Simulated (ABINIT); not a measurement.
# AlP (F-43m): a self-consistent loop beyond G0W0, cycle by cycle, part 2 of 3

How far does self-consistency move the gap of AlP (F-43m)?

ABINIT 10.8.3; PBE and many-body steps on it, plane waves. Known limits of the many-body steps: not at the basis limit; coarse k mesh.

So far. Step 5 (evGW0, cycle 1): Against G0W0 in ABINIT (4×4×4 mesh, 110 bands, screening to 130.6 eV, Godby-Needs plasmon pole), the gap moves by +0.223 eV. This first cycle still uses the starting levels; it takes the full correction, at all points of the mesh, and its linearised value is 2.308 eV. Step 6 (evGW0, cycle 2): Against the cycle before, the gap moves by −0.107 eV.

The database entry behind the starting cell differs from later determinations by our own check (0.1 to 0.3 % short, probably kX units), so it need not match the best structure at ambient conditions.

## Step 7: evGW0, cycle 3

Level of this step: evGW0 on PBE, plane waves, norm-conserving pseudopotentials (ABINIT).

Input file run.abi:

```
acell 3*1.0 Angstrom
rprim 
  -0.000000000000 2.725500000000 2.725500000000
  2.725500000000 -0.000000000000 2.725500000000
  2.725500000000 2.725500000000 -0.000000000000
ntypat 2
znucl 13 15
natom 2
typat 1 2
xred 
  0.000000000000 0.000000000000 0.000000000000
  0.250000000000 0.250000000000 0.250000000000
pp_dirpath "pseudos"
pseudos "Al.upf, P.upf"
ecut 18
ngkpt 4 4 4
nshiftk 1
shiftk 0 0 0
kptopt 1
chksymbreak 0
istwfk *1
occopt 1
irdwfk 1
optdriver 4
nband 110
gwcalctyp 10
ecutsigx 18
symsigma 1
nkptgw 8
kptgw 
  0.0000000000 0.0000000000 0.0000000000
  0.2500000000 0.0000000000 0.0000000000
  0.5000000000 0.0000000000 0.0000000000
  0.2500000000 0.2500000000 0.0000000000
  0.5000000000 0.2500000000 0.0000000000
  -0.2500000000 0.2500000000 0.0000000000
  0.5000000000 0.5000000000 0.0000000000
  -0.2500000000 0.5000000000 0.2500000000
bdgw 
  1 8
  1 8
  1 8
  1 8
  1 8
  1 8
  1 8
  1 8
ecuteps 4.8
irdscr 1
ppmodel 1
irdqps 1
indata_prefix "in"
outdata_prefix "out"
tmpdata_prefix "tmp"
```

On the command line:

```console
OMP_NUM_THREADS=1 mpirun -n 4 abinit run.abi > log
```

What it wrote:

```text
.Version 10.8.3 of ABINIT. v10.8.2 released Aug 2026.

 Symmetries : space group F-4 3 m (#216); Bravais cF (face-center cubic)
[... echo of the input left out ...]
== DATASET  1 ==================================================================
-   mpi_nproc: 4, omp_nthreads: 1 (-1 if OMP is not activated)

--- !DatasetInfo
iteration_state: {dtset: 1, }
dimensions: {natom: 2, nkpt: 8, mband: 110, nsppol: 1, nspinor: 1, nspden: 1, mpw: 1008, }
cutoff_energies: {ecut:  18.0, pawecutdg:  -1.0, }
[...]
.  kptgw no:  3; Maximum DeltaE = (   0.148   0.027) for band index:  1
[...]
.  kptgw no:  7; Maximum DeltaE = (   0.034   0.002) for band index:  1
.  kptgw no:  8; Maximum DeltaE = (   0.033   0.003) for band index:  1

== END DATASET(S) ==============================================================
================================================================================

 -outvars: echo values of variables after computation  --------
           etotal      0.0000000000E+00
            nband         110
             nkpt           8
          spgroup         216
 [... the other variables as echoed above ...]

 Calculation completed.
```

Run time: 31 s. Hardware: 4 MPI ranks of Arm Neoverse V2, shared host; peak memory 0.55 GiB.

This step gave:

* quasiparticle gap on the mesh: 2.437 eV
* gap of the density functional on the mesh: 1.564 eV
* k of the valence top: 0, 0, 0
* k of the conduction bottom: 0.5, 0.5, 0
* least direct quasiparticle gap on the computed points: 4.370 eV

Against the cycle before, the gap moves by +0.013 eV.

## Step 8: evGW0, cycle 4

run.abi is that of step 7.

What it wrote:

```text
.Version 10.8.3 of ABINIT. v10.8.2 released Aug 2026.

 Symmetries : space group F-4 3 m (#216); Bravais cF (face-center cubic)
[... echo of the input left out ...]
== DATASET  1 ==================================================================
-   mpi_nproc: 4, omp_nthreads: 1 (-1 if OMP is not activated)

--- !DatasetInfo
iteration_state: {dtset: 1, }
dimensions: {natom: 2, nkpt: 8, mband: 110, nsppol: 1, nspinor: 1, nspden: 1, mpw: 1008, }
cutoff_energies: {ecut:  18.0, pawecutdg:  -1.0, }
[...]
.  kptgw no:  3; Maximum DeltaE = (  -0.110  -0.009) for band index:  1
[...]
.  kptgw no:  7; Maximum DeltaE = (  -0.032  -0.002) for band index:  2
.  kptgw no:  8; Maximum DeltaE = (   0.019   0.005) for band index:  1

== END DATASET(S) ==============================================================
================================================================================

 -outvars: echo values of variables after computation  --------
           etotal      0.0000000000E+00
            nband         110
             nkpt           8
          spgroup         216
 [... the other variables as echoed above ...]

 Calculation completed.
```

Run time: 31 s. Hardware: 4 MPI ranks; peak memory 0.55 GiB; 2.1 min of CPU time.

This step gave:

| Item | Value |
| --- | --- |
| quasiparticle gap on the mesh | 2.435 eV |
| gap of the density functional on the mesh | 1.564 eV |
| k of the valence top | 0, 0, 0 |
| k of the conduction bottom | 0.5, 0.5, 0 |
| least direct quasiparticle gap on the computed points | 4.368 eV |

Against the cycle before, the gap moves by −0.002 eV.

## Step 9: Screening, 4×4×4 mesh, 110 bands, screening to 130.6 eV

This step: RPA screening on PBE, plane waves, norm-conserving pseudopotentials.

Input file run.abi:

```
acell 3*1.0 Angstrom
rprim 
  -0.000000000000 2.725500000000 2.725500000000
  2.725500000000 -0.000000000000 2.725500000000
  2.725500000000 2.725500000000 -0.000000000000
ntypat 2
znucl 13 15
natom 2
typat 1 2
xred 
  0.000000000000 0.000000000000 0.000000000000
  0.250000000000 0.250000000000 0.250000000000
pp_dirpath "pseudos"
pseudos "Al.upf, P.upf"
ecut 18
ngkpt 4 4 4
nshiftk 1
shiftk 0 0 0
kptopt 1
chksymbreak 0
istwfk *1
occopt 1
irdwfk 1
optdriver 3
nband 110
ecuteps 4.8
inclvkb 2
awtr 1
symchi 1
gwcalctyp 10
mbpt_sciss 1.062 eV
nqptdm 1
qptdm 
  0 0 0
indata_prefix "in"
outdata_prefix "out"
tmpdata_prefix "tmp"
```

What it wrote:

```text
.Version 10.8.3 of ABINIT. v10.8.2 released Aug 2026.

 Symmetries : space group F-4 3 m (#216); Bravais cF (face-center cubic)
[... echo of the input left out ...]
== DATASET  1 ==================================================================
-   mpi_nproc: 4, omp_nthreads: 1 (-1 if OMP is not activated)

--- !DatasetInfo
iteration_state: {dtset: 1, }
dimensions: {natom: 2, nkpt: 8, mband: 110, nsppol: 1, nspinor: 1, nspden: 1, mpw: 1008, }
cutoff_energies: {ecut:  18.0, pawecutdg:  -1.0, }
electrons: {nelect:   8.00000000E+00, charge:   0.00000000E+00, occopt:   1.00000000E+00, tsmear:   1.00000000E-02, }

 SCREENING: Calculation of the susceptibility and dielectric matrices

 Based on a program developped by R.W. Godby, V. Olevano, G. Onida, and L. Reining.
 Incorporated in ABINIT by V. Olevano, G.-M. Rignanese, and M. Torrent.
.Using double precision arithmetic ; gwpc =  8

[... cell and pseudopotentials left out ...]
--------------------------------------------------------------------------------

 ==== K-mesh for the wavefunctions ====
 Number of points in the irreducible wedge :     8
[... list of points left out ...]
 Together with 24 symmetry operations and time-reversal symmetry
 yields    64 points in the full Brillouin Zone.

 ==== Q-mesh for the screening function ====
 Number of points in the irreducible wedge :     8
[... list of points left out ...]
 Together with 24 symmetry operations and time-reversal symmetry
 yields    64 points in the full Brillouin Zone.

 setmesh: FFT mesh size selected  =    24x   24x   24
          total number of points  =        13824

 vcoul_init : cutoff-mode = AUXILIARY_FUNCTION
 q-points for optical limit:   1
     1)      0.000010    0.000020    0.000030

 Dielectric matrix will be calculated only for some
 selected q points provided by the user through the input variables
 nqptdm and qptdm

- screening: taking advantage of time-reversal symmetry
- Maximum band index for partially occupied states nbvw = 4
- Remaining bands to be divided among processors   nbcw = 106
- Number of bands treated by each node ~26

 rdqps: reading QP wavefunctions of the previous step
        looking for file in_QPS
 file not found, 1st iteration initialized with KS eigenelements

 screening : performing a first self-consistency
 update of the energies in W by a scissor operator
 applying a scissor operator of [eV] :   1.062

 Number of electrons calculated from density =    8.0000; Expected =    8.0000
 average of density, n =  0.029277
 r_s =    2.0128
 omega_plasma =   16.5051 [eV]

 calculating chi0 at frequencies [eV] :
  1    0.000000E+00    0.000000E+00
  2    0.000000E+00    1.650509E+01

--------------------------------------------------------------------------------
  q-point number  1        q = ( 0.000000, 0.000000, 0.000000) [r.l.u.]
--------------------------------------------------------------------------------
[... chi0 elements left out ...]
 For q-point:  0.000010 0.000020 0.000030
  dielectric constant =   8.9297
  dielectric constant without local fields =  10.0262

  Average fulfillment of the sum rule on Im[epsilon] for q-point    1 :     93.12  [%]
[... wings left out ...]
== END DATASET(S) ==============================================================
================================================================================

 -outvars: echo values of variables after computation  --------
           etotal      0.0000000000E+00
            nband         110
             nkpt           8
          spgroup         216
 [... the other variables as echoed above ...]

 Calculation completed.
```

Wall time 2.2 s (4 MPI ranks); peak memory 0.13 GiB.

This step gave:

- ε∞ with local fields, on this mesh, along the program's q direction: 8.930
- the same without local fields: 10.03
- plasma frequency: 16.51 eV
- plane waves in the screening matrix: 137

This screening uses the functional's bands under a rigid shift, the mean opening of the cycle before.

## Step 10: Screening, 4×4×4 mesh, 110 bands, screening to 130.6 eV

This step: RPA screening on PBE from quasiparticle energies, plane waves, norm-conserving pseudopotentials.

run.abi, as its differences from that of step 9:

```diff
@@ -29,7 +29,13 @@
 symchi 1
+irdqps 1
 gwcalctyp 10
-mbpt_sciss 1.062 eV
-nqptdm 1
+nqptdm 7
 qptdm 
-  0 0 0
+  0.2500000000 0.0000000000 0.0000000000
+  0.5000000000 0.0000000000 0.0000000000
+  0.2500000000 0.2500000000 0.0000000000
+  0.5000000000 0.2500000000 0.0000000000
+  -0.2500000000 0.2500000000 0.0000000000
+  0.5000000000 0.5000000000 0.0000000000
+  -0.2500000000 0.5000000000 0.2500000000
 indata_prefix "in"
```

Input file mrgscr.stdin:

```
2
merged
q0_SCR
out_SCR
1
```

On the command line:

```console
OMP_NUM_THREADS=1 mpirun -n 4 abinit run.abi > log; mrgscr < mrgscr.stdin
```

What it wrote:

```text
.Version 10.8.3 of ABINIT. v10.8.2 released Aug 2026.

 Symmetries : space group F-4 3 m (#216); Bravais cF (face-center cubic)
[... echo of the input left out ...]
== DATASET  1 ==================================================================
-   mpi_nproc: 4, omp_nthreads: 1 (-1 if OMP is not activated)

--- !DatasetInfo
iteration_state: {dtset: 1, }
dimensions: {natom: 2, nkpt: 8, mband: 110, nsppol: 1, nspinor: 1, nspden: 1, mpw: 1008, }
cutoff_energies: {ecut:  18.0, pawecutdg:  -1.0, }
[...]
q-point number  1        q = ( 0.250000, 0.000000, 0.000000) [r.l.u.]
--------------------------------------------------------------------------------
[... chi0 elements left out ...]
  Average fulfillment of the sum rule on Im[epsilon] for q-point    2 :    101.31  [%]

--------------------------------------------------------------------------------
  q-point number  2        q = ( 0.500000, 0.000000, 0.000000) [r.l.u.]
--------------------------------------------------------------------------------
[... chi0 elements left out ...]
  Average fulfillment of the sum rule on Im[epsilon] for q-point    3 :     96.64  [%]

 [... 5 further q-points ...]
```

Run time: 5.7 s. Hardware: 4 MPI ranks; peak memory 0.47 GiB.

Numbers from this step:

```
plasma frequency                    : 16.51 eV
plane waves in the screening matrix : 137
```

This screening reads the quasiparticle levels of the cycle before.

## Step 11: evGW, cycle 1

This step: evGW on PBE, plane waves, norm-conserving pseudopotentials.

run.abi, as its differences from that of step 10:

```diff
@@ -23,12 +23,10 @@
 irdwfk 1
-optdriver 3
+optdriver 4
 nband 110
-ecuteps 4.8
-inclvkb 2
-awtr 1
-symchi 1
-irdqps 1
 gwcalctyp 10
-nqptdm 7
-qptdm 
+ecutsigx 18
+symsigma 1
+nkptgw 8
+kptgw 
+  0.0000000000 0.0000000000 0.0000000000
   0.2500000000 0.0000000000 0.0000000000
@@ -40,2 +38,15 @@
   -0.2500000000 0.5000000000 0.2500000000
+bdgw 
+  1 8
+  1 8
+  1 8
+  1 8
+  1 8
+  1 8
+  1 8
+  1 8
+ecuteps 4.8
+irdscr 1
+ppmodel 1
+irdqps 1
 indata_prefix "in"
```

On the command line:

```console
OMP_NUM_THREADS=1 mpirun -n 4 abinit run.abi > log
```

What it wrote:

```text
.Version 10.8.3 of ABINIT. v10.8.2 released Aug 2026.

 Symmetries : space group F-4 3 m (#216); Bravais cF (face-center cubic)
[... echo of the input left out ...]
== DATASET  1 ==================================================================
-   mpi_nproc: 4, omp_nthreads: 1 (-1 if OMP is not activated)

--- !DatasetInfo
iteration_state: {dtset: 1, }
dimensions: {natom: 2, nkpt: 8, mband: 110, nsppol: 1, nspinor: 1, nspden: 1, mpw: 1008, }
cutoff_energies: {ecut:  18.0, pawecutdg:  -1.0, }
[...]
.  kptgw no:  3; Maximum DeltaE = (  -0.208  -0.008) for band index:  1
[...]
.  kptgw no:  7; Maximum DeltaE = (  -0.216   0.006) for band index:  1
.  kptgw no:  8; Maximum DeltaE = (  -0.353   0.098) for band index:  1

== END DATASET(S) ==============================================================
================================================================================

 -outvars: echo values of variables after computation  --------
           etotal      0.0000000000E+00
            nband         110
             nkpt           8
          spgroup         216
 [... the other variables as echoed above ...]

 Calculation completed.
```

The job ended after 31 s (4 MPI ranks; peak memory 0.55 GiB).

Numbers from this step:

```
quasiparticle gap on the mesh                         : 2.589 eV
gap of the density functional on the mesh             : 1.564 eV
k of the valence top                                  : 0, 0, 0
k of the conduction bottom                            : 0.5, 0.5, 0
least direct quasiparticle gap on the computed points : 4.545 eV
```

Against G0W0 in ABINIT (4×4×4 mesh, 110 bands, screening to 130.6 eV, Godby-Needs plasmon pole), the gap moves by +0.281 eV.

## Step 12: Screening, 4×4×4 mesh, 110 bands, screening to 130.6 eV

This step: RPA screening on PBE, plane waves, norm-conserving pseudopotentials.

Input file run.abi:

```
acell 3*1.0 Angstrom
rprim 
  -0.000000000000 2.725500000000 2.725500000000
  2.725500000000 -0.000000000000 2.725500000000
  2.725500000000 2.725500000000 -0.000000000000
ntypat 2
znucl 13 15
natom 2
typat 1 2
xred 
  0.000000000000 0.000000000000 0.000000000000
  0.250000000000 0.250000000000 0.250000000000
pp_dirpath "pseudos"
pseudos "Al.upf, P.upf"
ecut 18
ngkpt 4 4 4
nshiftk 1
shiftk 0 0 0
kptopt 1
chksymbreak 0
istwfk *1
occopt 1
irdwfk 1
optdriver 3
nband 110
ecuteps 4.8
inclvkb 2
awtr 1
symchi 1
gwcalctyp 10
mbpt_sciss 1.246 eV
nqptdm 1
qptdm 
  0 0 0
indata_prefix "in"
outdata_prefix "out"
tmpdata_prefix "tmp"
```

What it wrote:

```text
.Version 10.8.3 of ABINIT. v10.8.2 released Aug 2026.

 Symmetries : space group F-4 3 m (#216); Bravais cF (face-center cubic)
[... echo of the input left out ...]
== DATASET  1 ==================================================================
-   mpi_nproc: 4, omp_nthreads: 1 (-1 if OMP is not activated)

--- !DatasetInfo
iteration_state: {dtset: 1, }
dimensions: {natom: 2, nkpt: 8, mband: 110, nsppol: 1, nspinor: 1, nspden: 1, mpw: 1008, }
cutoff_energies: {ecut:  18.0, pawecutdg:  -1.0, }
[...]
[... chi0 elements left out ...]
 For q-point:  0.000010 0.000020 0.000030
  dielectric constant =   8.6898
  dielectric constant without local fields =   9.7364

  Average fulfillment of the sum rule on Im[epsilon] for q-point    1 :     93.74  [%]
[... wings left out ...]
== END DATASET(S) ==============================================================
================================================================================

 -outvars: echo values of variables after computation  --------
           etotal      0.0000000000E+00
            nband         110
             nkpt           8
          spgroup         216
 [... the other variables as echoed above ...]

 Calculation completed.
```

Run time: 2.2 s. Hardware: 4 MPI ranks; peak memory 0.13 GiB; 8.4 s of CPU time.

This step gave:

| Property | Result |
| --- | --- |
| ε∞ with local fields, on this mesh, along the program's q direction | 8.690 |
| the same without local fields | 9.736 |
| plasma frequency | 16.51 eV |
| plane waves in the screening matrix | 137 |

This screening uses the functional's bands under a rigid shift, the mean opening of the cycle before.

## Step 13: Screening, 4×4×4 mesh, 110 bands, screening to 130.6 eV

This step: RPA screening on PBE from quasiparticle energies, plane waves, norm-conserving pseudopotentials.

run.abi, as its differences from that of step 12:

```diff
@@ -29,7 +29,13 @@
 symchi 1
+irdqps 1
 gwcalctyp 10
-mbpt_sciss 1.246 eV
-nqptdm 1
+nqptdm 7
 qptdm 
-  0 0 0
+  0.2500000000 0.0000000000 0.0000000000
+  0.5000000000 0.0000000000 0.0000000000
+  0.2500000000 0.2500000000 0.0000000000
+  0.5000000000 0.2500000000 0.0000000000
+  -0.2500000000 0.2500000000 0.0000000000
+  0.5000000000 0.5000000000 0.0000000000
+  -0.2500000000 0.5000000000 0.2500000000
 indata_prefix "in"
```

mrgscr.stdin is that of step 10.

On the command line:

```console
OMP_NUM_THREADS=1 mpirun -n 4 abinit run.abi > log; mrgscr < mrgscr.stdin
```

What it wrote:

```text
.Version 10.8.3 of ABINIT. v10.8.2 released Aug 2026.

 Symmetries : space group F-4 3 m (#216); Bravais cF (face-center cubic)
[... echo of the input left out ...]
== DATASET  1 ==================================================================
-   mpi_nproc: 4, omp_nthreads: 1 (-1 if OMP is not activated)

--- !DatasetInfo
iteration_state: {dtset: 1, }
dimensions: {natom: 2, nkpt: 8, mband: 110, nsppol: 1, nspinor: 1, nspden: 1, mpw: 1008, }
cutoff_energies: {ecut:  18.0, pawecutdg:  -1.0, }
[...]
q-point number  1        q = ( 0.250000, 0.000000, 0.000000) [r.l.u.]
--------------------------------------------------------------------------------
[... chi0 elements left out ...]
  Average fulfillment of the sum rule on Im[epsilon] for q-point    2 :    103.06  [%]

--------------------------------------------------------------------------------
  q-point number  2        q = ( 0.500000, 0.000000, 0.000000) [r.l.u.]
--------------------------------------------------------------------------------
[... chi0 elements left out ...]
  Average fulfillment of the sum rule on Im[epsilon] for q-point    3 :     97.70  [%]

 [... 5 further q-points ...]
```

Elapsed: 5.6 s, on 4 MPI ranks; peak memory 0.47 GiB.

Numbers from this step:

```yaml
plasma_frequency: 16.51 eV
plane_waves_in_the_screening_matrix: 137
```

This screening reads the quasiparticle levels of the cycle before.

## Step 14: evGW, cycle 2

This step: evGW on PBE, plane waves, norm-conserving pseudopotentials.

run.abi, as its differences from that of step 13:

```diff
@@ -23,12 +23,10 @@
 irdwfk 1
-optdriver 3
+optdriver 4
 nband 110
-ecuteps 4.8
-inclvkb 2
-awtr 1
-symchi 1
-irdqps 1
 gwcalctyp 10
-nqptdm 7
-qptdm 
+ecutsigx 18
+symsigma 1
+nkptgw 8
+kptgw 
+  0.0000000000 0.0000000000 0.0000000000
   0.2500000000 0.0000000000 0.0000000000
@@ -40,2 +38,15 @@
   -0.2500000000 0.5000000000 0.2500000000
+bdgw 
+  1 8
+  1 8
+  1 8
+  1 8
+  1 8
+  1 8
+  1 8
+  1 8
+ecuteps 4.8
+irdscr 1
+ppmodel 1
+irdqps 1
 indata_prefix "in"
```

On the command line:

```console
OMP_NUM_THREADS=1 mpirun -n 4 abinit run.abi > log
```

What it wrote:

```text
.Version 10.8.3 of ABINIT. v10.8.2 released Aug 2026.

 Symmetries : space group F-4 3 m (#216); Bravais cF (face-center cubic)
[... echo of the input left out ...]
== DATASET  1 ==================================================================
-   mpi_nproc: 4, omp_nthreads: 1 (-1 if OMP is not activated)

--- !DatasetInfo
iteration_state: {dtset: 1, }
dimensions: {natom: 2, nkpt: 8, mband: 110, nsppol: 1, nspinor: 1, nspden: 1, mpw: 1008, }
cutoff_energies: {ecut:  18.0, pawecutdg:  -1.0, }
[...]
.  kptgw no:  3; Maximum DeltaE = (   0.124  -0.034) for band index:  1
[...]
.  kptgw no:  7; Maximum DeltaE = (   0.175   0.009) for band index:  1
.  kptgw no:  8; Maximum DeltaE = (   0.173   0.045) for band index:  1

== END DATASET(S) ==============================================================
================================================================================

 -outvars: echo values of variables after computation  --------
           etotal      0.0000000000E+00
            nband         110
             nkpt           8
          spgroup         216
 [... the other variables as echoed above ...]

 Calculation completed.
```

It took 31 s on 4 MPI ranks; peak memory 0.55 GiB.

This step gave:

| Item | Value |
| --- | --- |
| quasiparticle gap on the mesh | 2.606 eV |
| gap of the density functional on the mesh | 1.564 eV |
| k of the valence top | 0, 0, 0 |
| k of the conduction bottom | 0.5, 0.5, 0 |
| least direct quasiparticle gap on the computed points | 4.560 eV |

Against the cycle before, the gap moves by +0.017 eV.

[end of part 2 of 3]

[Paths, hosts, dates, memory and timing lines, banners, echoed tables and standing remarks are left out of the program output.]

[Logs are printed without paths, hosts, clocks, repeated set-up lines and the standing remarks that a program may print on its own settings, such as how far it seeks lower states.]

[Runs of the session that timed out or met a known fault of the program may be left out.]

[Hosts, paths, dates, database ids (printed as entryN), source tags and the programs' standing remarks are cut or masked in the printed files.]

[G0W0 gaps are taken among the corrected bands and points alone; a level outside them can change the order at an edge.]

[Where the unnamed code stands beside ABINIT at settings called matched, ABINIT's density can come from a denser mesh and the files from another edition; pairs whose starting gaps differed by over 0.03 eV were left out, so agreement reads better than it is.]
